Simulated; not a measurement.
# H_i (bond centre, by Se) in CdSe (P6_3mc), charge −1, part 2 of 2

One charge state (−1) of a hydrogen interstitial in CdSe (P6_3mc), run in a cell of 72 host atoms with 1 H put in.

Plane-wave PAW DFT, r2SCAN; relaxation and single points of a defect supercell at fixed charge in a uniform background.

So far: Set-up; Relaxation, r2SCAN.

## Step 2: Relaxation, r2SCAN (continued)

Level of this step: plane-wave PAW DFT, r2SCAN; relaxation of all atoms of a defect supercell at fixed charge in a uniform background; PAW set soft_1.

Step by step (22 of 27):

| step | energy less that of the first step (eV) | largest force component (eV/Å) |
| --- | --- | --- |
| 1 | 0.0000 | 10.3125 |
| 2 | -2.8352 | 3.6204 |
| 3 | -3.6207 | 0.9238 |
| 5 | -3.7810 | 0.2867 |
| 6 | -3.8602 | 0.6741 |
| 7 | -3.9949 | 0.9721 |
| 8 | -4.1706 | 1.0221 |
| 10 | -4.5843 | 0.3700 |
| 11 | -4.7365 | 0.4657 |
| 12 | -4.8139 | 0.3132 |
| 13 | -4.8872 | 0.2099 |
| 15 | -4.9719 | 0.1849 |
| 16 | -4.9893 | 0.0483 |
| 17 | -4.9954 | 0.0735 |
| 18 | -5.0035 | 0.0841 |
| 20 | -5.0792 | 0.3219 |
| 21 | -5.1902 | 0.4550 |
| 22 | -5.3315 | 0.4334 |
| 23 | -5.4279 | 0.2268 |
| 25 | -5.4775 | 0.1891 |
| 26 | -5.4953 | 0.0393 |
| 27 | -5.4996 | 0.0096 |

Relaxation step 25 was tried and not accepted.

The atoms that moved most (Å, from the sites as typed, ahead of the random displacement, the mean shift of all atoms taken out):

| atom | dx | dy | dz | length |
| --- | --- | --- | --- | --- |
| H73 | 1.977 | 0.090 | 1.203 | 2.316 |
| Cd61 | -0.066 | -0.550 | 0.146 | 0.573 |
| Cd29 | 0.417 | 0.312 | 0.140 | 0.540 |
| Se36 | -0.213 | 0.115 | -0.204 | 0.316 |
| Se68 | 0.004 | -0.236 | 0.092 | 0.253 |
| Se4 | 0.190 | 0.092 | 0.091 | 0.230 |
| Cd21 | -0.127 | 0.057 | -0.098 | 0.170 |
| Cd34 | -0.046 | 0.010 | -0.155 | 0.162 |

The largest force component ends at 0.0096 eV/Å, within the tolerance of 0.02 eV/Å. The energy fell by 5.50 eV, counted from the randomly displaced start.

Neighbours of H73 at the end:

| atom | distance (Å) |
| --- | --- |
| Cd61 | 1.970 |
| Cd29 | 1.971 |
| Cd53 | 2.792 |
| Se36 | 3.136 |
| Se31 | 3.195 |
| Se63 | 3.200 |
| Se28 | 3.212 |
| Se60 | 3.219 |
| Se55 | 3.272 |

## Step 3: Single point on the relaxed structure

Defect states can disperse in a cell of this size, so the energy is taken again at a 2×2×2 shifted mesh, on the relaxed structure. This run also reports how far each state near the gap is spread.

The sampling is now a 2×2×2 shifted mesh.

Contents of qm1.point/input.yaml:

```yaml
crystal:
  checkpoint: "../qm1.relax.run"
  host: checkpoint
total_charge: -1
basis:
  ecutwfc: 500
  xc_grid: 2
hamiltonian:
  xc: r2scan
  pseudopotentials: { kind: paw, paw: { folder: soft_1 } }
kpoints:
  mp_grid: { grid: [2, 2, 2], shift: [0.5, 0.5, 0.5] }
scf:
  occupations: { method: fermi_dirac, width: 0.01 }
  max_iter: 100
output:
  forces: true
  eigenvalues: true
  charged_corrections:
    epsilon: [8.02, 8.02, 8.09]
    static_epsilon: [11.43, 11.43, 12.09]
    defect_position: [0.5, 0.333333, 0.469]
  eigenstates: { localisation: true }
  populations: true
  band_densities: [{ bands: [v1, v1] }, { bands: [c1, c1] }]
  write_density: true
  write_potential: true
  volumetric_format: npy
checkpoint:
  read: "../qm1.relax.run"
  write: "../qm1.point.run"
  compress: false
  write_wavefunctions: false
  write_every: 100000
```

Launch:

```console
$ dft run input.yaml --threads 32 --pin off --max-ram 56524MiB --backend cuda --events-out ev --progress --plain --runs-dir out --max-vram 78GiB
```

Numbers of over 12 decimals in the logs are rounded to 6 here.

The program printed:

```text
crystal.checkpoint: the structure is that of <dir>, a `relax` run, at its step 27: its result, under r2scan at a charge of -1 e; 73 atoms read, 0 with a starting moment; crystal.structure_sha256 for t [...]
[...]
Crystal: 73 atoms, lattice volume = 2079.577 Å³
Basis set: ecut = 500 eV, 52785 PW (Γ), exchange–correlation on 192×192×216 points (8 copies of the dense FFT grid, shifted against one another)
Bands: 779, of which v1, the nominal top of the filled ones, is band 649 counted from 1 (648 counted from 0)
[...]
SCF iter   2: F=—  HF=-494931.373677 eV  |F-HF|=—  |Δ(HF+E_count)|=   8.01e-3  Δρ=4.18e-4  dr2=3.74e-3  dr2_τ=5.00e-5  ethr=1.01e-6  ⟨swp⟩=2.0  Hψ=3388  notcnv=0
[...]
SCF iter   5: F=—  HF=-494931.385893 eV  |F-HF|=—  |Δ(HF+E_count)|=   2.35e-5  Δρ=8.08e-6  dr2=2.31e-6  dr2_τ=4.07e-8  ethr=2.80e-9  ⟨swp⟩=2.0  Hψ=4436  notcnv=0
SCF iter   6: F=—  HF=-494931.385895 eV  |F-HF|=—  |Δ(HF+E_count)|=   1.54e-6  Δρ=2.17e-6  dr2=1.34e-7  dr2_τ=4.06e-9  ethr=1.78e-10  ⟨swp⟩=2.0  Hψ=4436  notcnv=0
[...]
SCF 1 converged in 7 iterations: F = -494931.385895 eV  dr2 = 1.94e-8
[...]
SCF converged after 7 iterations
[...]
--- Löwdin populations: 73 sites ---
[...]
spilling = 0.004967 (of n_electrons = 1298.000000)
--- Band densities, each state counted as filled ---
[...]
```

Elapsed: 12 s, on 1 × NVIDIA GB200 with 32 threads of Arm Neoverse V2, shared host; peak memory 6 GiB.

Reading the cycles: dr2 is the Hartree energy of the density residual (eV), the measure of convergence; HF is the Harris–Foulkes estimate of the energy, which meets the free energy F at convergence.

Under r2SCAN at a 2×2×2 shifted mesh the largest force component on this structure is 0.04 eV/Å.

From eigenstates.tsv, first k-point; energies on the run's zero. The participation number counts the atoms that a state is spread over, of 73; bands count from 0.

| spin | band | energy (eV) | occupation | participation | largest share on | share |
| --- | --- | --- | --- | --- | --- | --- |
| both | 643 | 6.229 | 2.00 | 47.6 | Se4 | 0.05 |
| both | 644 | 6.245 | 2.00 | 45.3 | Se36 | 0.05 |
| both | 645 | 6.268 | 2.00 | 36.7 | Se36 | 0.08 |
| both | 646 | 6.390 | 2.00 | 49.4 | Se36 | 0.04 |
| both | 647 | 6.444 | 2.00 | 43.8 | Se68 | 0.04 |
| both | 648 | 7.083 | 2.00 | 8.5 | H73 | 0.29 |
| both | 649 | 8.977 | 0.00 | 71.1 | Cd17 | 0.02 |
| both | 650 | 9.499 | 0.00 | 60.0 | Cd65 | 0.03 |
| both | 651 | 9.570 | 0.00 | 59.5 | Cd57 | 0.03 |
| both | 652 | 9.794 | 0.00 | 67.3 | Cd17 | 0.03 |
| both | 653 | 9.918 | 0.00 | 64.9 | Cd61 | 0.03 |

Under r2SCAN at the first k-point of a 2×2×2 shifted mesh, the highest filled state is spread over 9 of 73 atoms, and the lowest empty one, 1.89 eV above it, is spread over 71 of 73 atoms.

From the caveats of place-levels on the r2SCAN run of this state at a 2×2×2 shifted mesh, each cut to its opening words:

- charge −1: its displacements don't fall off away from the defect: farther atoms stand 0.046 Å off the host's places

## Step 4: What came out

- charge: −1
- total moment: none, the run has no spin polarisation
- energy gained in the first finished relaxation of this state as set up: 5.50 eV, from the start as set up
- largest displacement from the places given at the start: 2.32 Å
- neighbours of H73: Cd 1.97, Cd 1.97, Cd 2.79, Se 3.14, Se 3.20, Se 3.20, Se 3.21, Se 3.22 Å
- highest filled state at the first k-point: spread over 9 of 73 atoms
- lowest empty state at the first k-point: 1.89 eV above it, spread over 71 of 73 atoms

In words: At charge −1 the cell relaxes by 5.50 eV from its start (a figure that depends in part on that start) in its first finished relaxation; after the last one (r2SCAN) atoms stand up to 2.32 Å from the places given at the start; at the first k-point the highest filled state is spread over 9 of 73 atoms and the lowest empty one lies 1.89 eV above it. place-levels (r2SCAN) holds charge −1 at 0 μB, and puts (0/−1) at 1.02 eV (with band filling) (no change of the lowest state) above the valence top, with a gap of 1.10 eV. The energy fell by 5.500 eV from the randomly displaced start; against the sites as typed, H73 ends farthest off, by 2.32 Å, once the mean shift is taken out. H73 ends 2.31 Å from where it was put, so the defect's name tells the start alone. Against a neutral run at the same places, place-levels reads the difference in charge as narrow (1.59 Å where it is widest against the cell, wide from 1.95 Å); the carrier so read can be that of either run. Limits: r2SCAN makes the gap too small and tends to spread out bound carriers; spin–orbit coupling, which can matter with heavy atoms, is left out.

[Logs are printed without paths, hosts, clocks, repeated set-up lines and the standing remarks that a program may print on its own settings, such as how far it seeks lower states.]

[Hosts, paths, dates, database ids (printed as entryN), source tags and the programs' standing remarks are cut or masked in the printed files.]

[A defect's name tells the site on which it was built; relaxed atoms can leave that site.]

[For some hosts the program warned that the k-mesh of the response run may be too coarse for force constants and the static dielectric constant; such warnings are not shown here.]
